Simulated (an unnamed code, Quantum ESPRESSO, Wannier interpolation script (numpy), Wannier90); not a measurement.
# FeCo: anomalous Hall and Nernst conductivities from Wannier functions, part 2 of 3

Aim: the intrinsic anomalous Hall and Nernst conductivities of FeCo, and how far they are converged.

Quantum ESPRESSO and Wannier90; PBE, plane waves, spinors with spin–orbit coupling; Wannier interpolation.

So far. Step 2 (SCF on spinors): The run ends ferromagnetic, in the typed pattern.

## (6) Wannier90

Level of this step: PBE plane-wave DFT on spinors with spin-orbit coupling, PseudoDojo norm-conserving fully relativistic potentials; Wannier functions (Wannier90).

The subspace is chosen for smoothness across the zone with the frozen states kept; with no localisation steps the functions are the projections of the trial orbitals on that subspace.

w.win

```
num_wann = 36
num_bands = 74
exclude_bands = 1-16
dis_win_max = 68.37
dis_froz_max = 21.41
dis_num_iter = 100
dis_conv_tol = 1e-7
dis_mix_ratio = 0.8
num_iter = 0
conv_tol = 1e-6
conv_window = 4
num_print_cycles = 50
guiding_centres = true
spinors = true
spn_formatted = true
write_u_matrices = true
begin projections
f=0.500000,0.500000,0.500000:s;p;d
f=0.000000,0.000000,0.000000:s;p;d
end projections
begin unit_cell_cart
ang
 2.85700000 0.00000000 0.00000000
 0.00000000 2.85700000 0.00000000
 0.00000000 0.00000000 2.85700000
end unit_cell_cart
begin atoms_frac
Fe 0.50000000 0.50000000 0.50000000
Co 0.00000000 0.00000000 0.00000000
end atoms_frac
mp_grid = 5 5 5
begin kpoints
 0.0000000000 0.0000000000 0.0000000000
 0.0000000000 0.0000000000 0.2000000000
 0.0000000000 0.0000000000 0.4000000000
 ... (the rest of the uniform mesh)
end kpoints
```

Started as:

```bash
> OMP_NUM_THREADS=1 mpirun -n 4 wannier90.x w > wannier90.out
```

Output:

```text
[excerpt: banners, tables of k-points and intermediate centres left out]
                                    SYSTEM
                                    ------
                              Lattice Vectors (Ang)
                    a_1     2.857000   0.000000   0.000000
                    a_2     0.000000   2.857000   0.000000
                    a_3     0.000000   0.000000   2.857000
                   Unit Cell Volume:      23.32012  (Ang^3)
                        Reciprocal-Space Vectors (Ang^-1)
                    b_1     2.199225   0.000000   0.000000
                    b_2     0.000000   2.199225   0.000000
                    b_3     0.000000   0.000000   2.199225
 *----------------------------------------------------------------------------*
 |   Site       Fractional Coordinate          Cartesian Coordinate (Ang)     |
 +----------------------------------------------------------------------------+
 | fe   1   0.50000   0.50000   0.50000   |    1.42850   1.42850   1.42850    |
 | co   1   0.00000   0.00000   0.00000   |    0.00000   0.00000   0.00000    |
 *----------------------------------------------------------------------------*
                                ------------
                                K-POINT GRID
                                ------------
             Grid size =  5 x  5 x  5      Total points =  125
 *---------------------------------- MAIN ------------------------------------*
 |  Number of Wannier Functions               :                36             |
 |  Number of Objective Wannier Functions     :                36             |
 |  Number of input Bloch states              :                74             |
[... cut ...]
  WF centre and spread    4  (  1.428500,  1.428500,  1.428500 )     1.60894919
  WF centre and spread    5  (  1.428500,  1.428500,  1.428500 )     1.60895066
  WF centre and spread    6  (  1.428500,  1.428500,  1.428500 )     1.60895066
  WF centre and spread    7  (  1.428500,  1.428500,  1.428500 )     1.60895066
  WF centre and spread    8  (  1.428500,  1.428500,  1.428500 )     1.60895066
  WF centre and spread    9  (  1.428500,  1.428500,  1.428500 )     0.54241625
  WF centre and spread   10  (  1.428500,  1.428500,  1.428500 )     0.54241625
  WF centre and spread   11  (  1.428500,  1.428500,  1.428500 )     0.53572778
  WF centre and spread   12  (  1.428500,  1.428500,  1.428500 )     0.53572778
  WF centre and spread   13  (  1.428500,  1.428500,  1.428500 )     0.53572778
  WF centre and spread   14  (  1.428500,  1.428500,  1.428500 )     0.53572778
  WF centre and spread   15  (  1.428500,  1.428500,  1.428500 )     0.54241186
  WF centre and spread   16  (  1.428500,  1.428500,  1.428500 )     0.54241186
  WF centre and spread   17  (  1.428500,  1.428500,  1.428500 )     0.53572531
  WF centre and spread   18  (  1.428500,  1.428500,  1.428500 )     0.53572531
  WF centre and spread   19  (  0.000000,  0.000000, -0.000000 )     1.61563921
  WF centre and spread   20  ( -0.000000,  0.000000,  0.000000 )     1.61563921
  WF centre and spread   21  (  0.000000,  0.000000,  0.000000 )     1.55436738
  WF centre and spread   22  (  0.000000, -0.000000, -0.000000 )     1.55436738
  WF centre and spread   23  (  0.000000, -0.000000, -0.000000 )     1.55436576
  WF centre and spread   24  (  0.000000,  0.000000, -0.000000 )     1.55436576
  WF centre and spread   25  ( -0.000000,  0.000000,  0.000000 )     1.55436576
  WF centre and spread   26  ( -0.000000, -0.000000,  0.000000 )     1.55436576
  WF centre and spread   27  (  0.000000,  0.000000, -0.000000 )     0.50550140
  WF centre and spread   28  ( -0.000000,  0.000000, -0.000000 )     0.50550140
  WF centre and spread   29  (  0.000000,  0.000000, -0.000000 )     0.51319501
  WF centre and spread   30  (  0.000000, -0.000000, -0.000000 )     0.51319501
  WF centre and spread   31  (  0.000000, -0.000000, -0.000000 )     0.51319501
  WF centre and spread   32  (  0.000000,  0.000000,  0.000000 )     0.51319501
  WF centre and spread   33  (  0.000000, -0.000000, -0.000000 )     0.50550005
  WF centre and spread   34  (  0.000000, -0.000000,  0.000000 )     0.50550005
  WF centre and spread   35  ( -0.000000,  0.000000, -0.000000 )     0.51319259
  WF centre and spread   36  ( -0.000000,  0.000000,  0.000000 )     0.51319259
  Sum of centres and spreads ( 25.713000, 25.713000, 25.713000 )    36.04923927
         Spreads (Ang^2)       Omega I      =    19.668079600
        ================       Omega D      =     0.000003481
                               Omega OD     =    16.381156185
    Final Spread (Ang^2)       Omega Total  =    36.049239265
 Writing checkpoint file w.chk... done
 *---------------------------------------------------------------------------*
 |                               PLOTTING                                    |
 *---------------------------------------------------------------------------*
 *===========================================================================*
 *===========================================================================*
 All done: wannier90 exiting
```

Read from the output:

```yaml
gauge_invariant_spread: 19.67 Å²
diagonal_spread: 3.48e-6 Å²
off_diagonal_spread: 16.38 Å²
total_spread: 36.05 Å²
```

## (7) Check of the interpolation

Before any sum the model is held against the path.

w.win

```
(the same file with)
geninterp = true
```

Started as:

```bash
> OMP_NUM_THREADS=1 postw90.x w > geninterp.out
```

Output:

```text
[excerpt: banners, tables of k-points and intermediate centres left out]
                                    SYSTEM
                                    ------
                              Lattice Vectors (Ang)
                    a_1     2.857000   0.000000   0.000000
                    a_2     0.000000   2.857000   0.000000
                    a_3     0.000000   0.000000   2.857000
                   Unit Cell Volume:      23.32012  (Ang^3)
                        Reciprocal-Space Vectors (Ang^-1)
                    b_1     2.199225   0.000000   0.000000
                    b_2     0.000000   2.199225   0.000000
                    b_3     0.000000   0.000000   2.199225
 *----------------------------------------------------------------------------*
 |   Site       Fractional Coordinate          Cartesian Coordinate (Ang)     |
 +----------------------------------------------------------------------------+
 | fe   1   0.50000   0.50000   0.50000   |    1.42850   1.42850   1.42850    |
 | co   1   0.00000   0.00000   0.00000   |    0.00000   0.00000   0.00000    |
 *----------------------------------------------------------------------------*
 *-------------------------------- POSTW90 -----------------------------------*
 |  Number of Wannier Functions               :                36             |
 |  Number of electrons per state             :                 1             |
 |  Scissor shift applied to conduction bands :             0.000             |
 |  Number of valence bands                   :       not defined             |
 |  Fermi energy (eV)                         :             0.000             |
 |  Output verbosity (1=low, 5=high)          :                 1             |
 |  Timing Level (1=low, 5=high)              :                 1             |
[... cut ...]
 |  Global interpolation k-points defined     :                 F             |
 *----------------------------------------------------------------------------*
 *----------------------------------------------------------------------------*
 *------------------------Generic Band Interpolation--------------------------*
 |  Compute Properties at given k-points      :                 T             |
 |  Calculate band gradients                  :                 F             |
 |  Write data into a single file             :                 T             |
 *----------------------------------------------------------------------------*
 *---------------------------------- K-MESH ----------------------------------*
 +----------------------------------------------------------------------------+
 |                    Distance to Nearest-Neighbour Shells                    |
 |                    ------------------------------------                    |
 |          Shell             Distance (Ang^-1)          Multiplicity         |
 |          -----             -----------------          ------------         |
 +----------------------------------------------------------------------------+
 | The b-vectors are chosen automatically                                     |
 | The following shells are used:                       1                     |
 +----------------------------------------------------------------------------+
 |                        Shell   # Nearest-Neighbours                        |
 |                        -----   --------------------                        |
 |                          1               6                                 |
 +----------------------------------------------------------------------------+
 | Completeness relation is fully satisfied [Eq. (B1), PRB 56, 12847 (1997)]  |
 +----------------------------------------------------------------------------+
 |                  b_k Vectors (Ang^-1) and Weights (Ang^2)                  |
 |                  ----------------------------------------                  |
 |            No.         b_k(x)      b_k(y)      b_k(z)        w_b           |
 |            ---        --------------------------------     --------        |
 +----------------------------------------------------------------------------+
 |                           b_k Directions (Ang^-1)                          |
 |                           -----------------------                          |
 |            No.           x           y           z                         |
 |            ---        --------------------------------                     |
 +----------------------------------------------------------------------------+
 Reading restart information from file w.chk :
 written on   at 19:30:40 ... done
 *---------------------------------------------------------------------------*
 |                      Generic Band Interpolation routines                  |
 *---------------------------------------------------------------------------*
 |                                All done.                                  |
 *---------------------------------------------------------------------------*
 *===========================================================================*
 *===========================================================================*
 All done: postw90 exiting
```

Wannier model against the run's bands. The electronic bands at the labelled points (eV, zero at the Fermi level; # counts the bands kept):

| point | #14 | #15 | #16 | #17 | #18 | #19 | #20 | #21 |
| --- | --- | --- | --- | --- | --- | --- | --- | --- |
| Γ | -1.12 | -1.11 | -1.06 | -1.02 | 0.82 | 0.82 | 1.51 | 1.55 |
| halfway | -1.39 | -1.22 | -1.17 | -0.84 | 0.19 | 0.56 | 0.61 | 1.03 |
| X | -1.20 | -1.12 | -1.11 | -0.98 | -0.86 | -0.37 | -0.29 | -0.25 |
| halfway | -1.61 | -1.29 | -1.27 | -0.66 | -0.53 | 0.21 | 0.24 | 1.14 |
| M | -0.83 | -0.33 | -0.33 | -0.31 | -0.31 | 0.50 | 0.56 | 0.83 |
| halfway | -1.73 | -1.46 | -0.99 | -0.92 | 0.05 | 0.39 | 0.51 | 0.90 |
| Γ | -1.12 | -1.11 | -1.06 | -1.02 | 0.82 | 0.82 | 1.51 | 1.55 |
| halfway | -1.96 | -1.67 | -1.66 | -1.04 | 0.73 | 0.76 | 0.93 | 0.94 |
| R | -2.00 | -1.97 | -1.97 | 0.61 | 0.61 | 1.58 | 1.58 | 8.59 |
| halfway | -1.85 | -1.80 | -1.75 | 0.45 | 0.67 | 0.70 | 1.04 | 1.11 |
| X | -1.20 | -1.12 | -1.11 | -0.98 | -0.86 | -0.37 | -0.29 | -0.25 |

The same for DFT:

| point | #14 | #15 | #16 | #17 | #18 | #19 | #20 | #21 |
| --- | --- | --- | --- | --- | --- | --- | --- | --- |
| Γ | -1.12 | -1.11 | -1.06 | -1.02 | 0.82 | 0.82 | 1.51 | 1.55 |
| X | -1.20 | -1.12 | -1.11 | -1.00 | -0.87 | -0.38 | -0.28 | -0.25 |
| M | -0.83 | -0.31 | -0.31 | -0.29 | -0.29 | 0.51 | 0.57 | 0.83 |
| Γ | -1.12 | -1.11 | -1.06 | -1.02 | 0.82 | 0.82 | 1.51 | 1.55 |
| R | -2.01 | -1.98 | -1.97 | 0.61 | 0.61 | 1.58 | 1.58 | 7.38 |
| X | -1.20 | -1.12 | -1.11 | -1.00 | -0.87 | -0.38 | -0.28 | -0.25 |

Read from the output:

```
miss along the path near the Fermi energy, r.m.s.  : 0.0084 eV
miss along the path near the Fermi energy, largest : 0.085 eV
```

## (8) Hall conductivity by postw90

postw90 sums the same curvature point by point at zero temperature, here on a coarse mesh as a check of size and sign.

w.win

```
(the same file with)
berry = true
berry_task = ahc
berry_kmesh = 20 20 20
berry_curv_adpt_kmesh = 5
berry_curv_adpt_kmesh_thresh = 100
fermi_energy_min = 17.4145
fermi_energy_max = 19.4145
fermi_energy_step = 0.1
```

Started as:

```bash
> OMP_NUM_THREADS=1 mpirun -n 4 postw90.x w > ahc.out
```

Output:

```text
[excerpt: banners, tables of k-points and intermediate centres left out]
                                    SYSTEM
                                    ------
                              Lattice Vectors (Ang)
                    a_1     2.857000   0.000000   0.000000
                    a_2     0.000000   2.857000   0.000000
                    a_3     0.000000   0.000000   2.857000
                   Unit Cell Volume:      23.32012  (Ang^3)
                        Reciprocal-Space Vectors (Ang^-1)
                    b_1     2.199225   0.000000   0.000000
                    b_2     0.000000   2.199225   0.000000
                    b_3     0.000000   0.000000   2.199225
 *----------------------------------------------------------------------------*
 |   Site       Fractional Coordinate          Cartesian Coordinate (Ang)     |
 +----------------------------------------------------------------------------+
 | fe   1   0.50000   0.50000   0.50000   |    1.42850   1.42850   1.42850    |
 | co   1   0.00000   0.00000   0.00000   |    0.00000   0.00000   0.00000    |
 *----------------------------------------------------------------------------*
 *-------------------------------- POSTW90 -----------------------------------*
 |  Number of Wannier Functions               :                36             |
 |  Number of electrons per state             :                 1             |
 |  Scissor shift applied to conduction bands :             0.000             |
 |  Number of valence bands                   :       not defined             |
 |  Fermi energy     :      21 steps from   17.415 to   19.415 eV             |
 |  Output verbosity (1=low, 5=high)          :                 1             |
 |  Timing Level (1=low, 5=high)              :                 1             |
[... cut ...]
 ==========   -99.7878   -99.7878    -0.0000
 Fermi energy (ev):   18.4145
  Points triggering refinement:   12( 0.15%)
 AHC (S/cm)       x          y          z
 ==========  -195.6317  -195.6317    -0.0000
 Fermi energy (ev):   18.5145
  Points triggering refinement:   24( 0.30%)
 AHC (S/cm)       x          y          z
 ==========   -58.8376   -58.8376    -0.0000
 Fermi energy (ev):   18.6145
  Points triggering refinement:    8( 0.10%)
 AHC (S/cm)       x          y          z
 ==========    48.3219    48.3219    -0.0000
 Fermi energy (ev):   18.7145
  Points triggering refinement:   76( 0.95%)
 AHC (S/cm)       x          y          z
 ==========  -105.3059  -105.3059     0.0000
 Fermi energy (ev):   18.8145
  Points triggering refinement:   20( 0.25%)
 AHC (S/cm)       x          y          z
 ==========  -307.1557  -307.1557     0.0000
 Fermi energy (ev):   18.9145
  Points triggering refinement:   88( 1.10%)
 AHC (S/cm)       x          y          z
 ========== -3023.3650 -3023.3650    -0.0001
 Fermi energy (ev):   19.0145
  Points triggering refinement:   18( 0.23%)
 AHC (S/cm)       x          y          z
 ==========  -166.4483  -166.4483     0.0000
 Fermi energy (ev):   19.1145
  Points triggering refinement:   44( 0.55%)
 AHC (S/cm)       x          y          z
 ==========   256.2507   256.2507    -0.0000
 Fermi energy (ev):   19.2145
  Points triggering refinement:   72( 0.90%)
 AHC (S/cm)       x          y          z
 ==========    86.7085    86.7085     0.0000
 Fermi energy (ev):   19.3145
  Points triggering refinement:   12( 0.15%)
 AHC (S/cm)       x          y          z
 ==========   392.6733   392.6733    -0.0000
 Fermi energy (ev):   19.4145
  Points triggering refinement:   20( 0.25%)
 AHC (S/cm)       x          y          z
 ==========  -224.0621  -224.0621    -0.0000
 *===========================================================================*
 *===========================================================================*
 All done: postw90 exiting
```

Hardware: 4 MPI ranks.

T = 0 K, mesh [20, 20, 20]. The anomalous Hall conductivity, yz = zx by shift of the Fermi energy, zero at the Fermi energy typed for the model:

| shift of the Fermi energy (eV) | anomalous Hall conductivity, yz = zx (S/cm) |
| --- | --- |
| -1.000 | -236 |
| -0.900 | -128 |
| -0.800 | -150 |
| -0.700 | -106 |
| -0.600 | -24.8 |
| -0.500 | -75.3 |
| -0.400 | -36 |
| -0.300 | -47.5 |
| -0.200 | -73.1 |
| -0.100 | -99.8 |
| 0.000 | -196 |
| 0.100 | -58.8 |
| 0.200 | 48.3 |
| 0.300 | -105 |
| 0.400 | -307 |
| 0.500 | -3023 |
| 0.600 | -166 |
| 0.700 | 256 |
| 0.800 | 86.7 |
| 0.900 | 393 |
| 1.000 | -224 |

The scan is centred on the Fermi energy typed for the model. At zero temperature and on this coarse mesh it is a rough check: at zero shift it gives (-196, -196, 0) S/cm, and the dense sum at 300 K, made further on, gives (-156, -156, 0).

(Part 2 of 3 ends here.)

[Logs and program files are shortened in this print: banners, set-up blocks, solver, clock and traceback lines can be left out without a mark of their own.]

[Logs are printed without paths, hosts, clocks, repeated set-up lines and the standing remarks that a program may print on its own settings, such as how far it seeks lower states.]

[Hosts, paths, dates, database ids (printed as entryN), source tags and the programs' standing remarks are cut or masked in the printed files.]

[Where a cell is said to come from a database of computed structures, the database is the Materials Project.]

[Lattice constants of own cells that a recipe calls measured were typed without a cited source.]

[This study's Quantum ESPRESSO runs used version 7.5.]
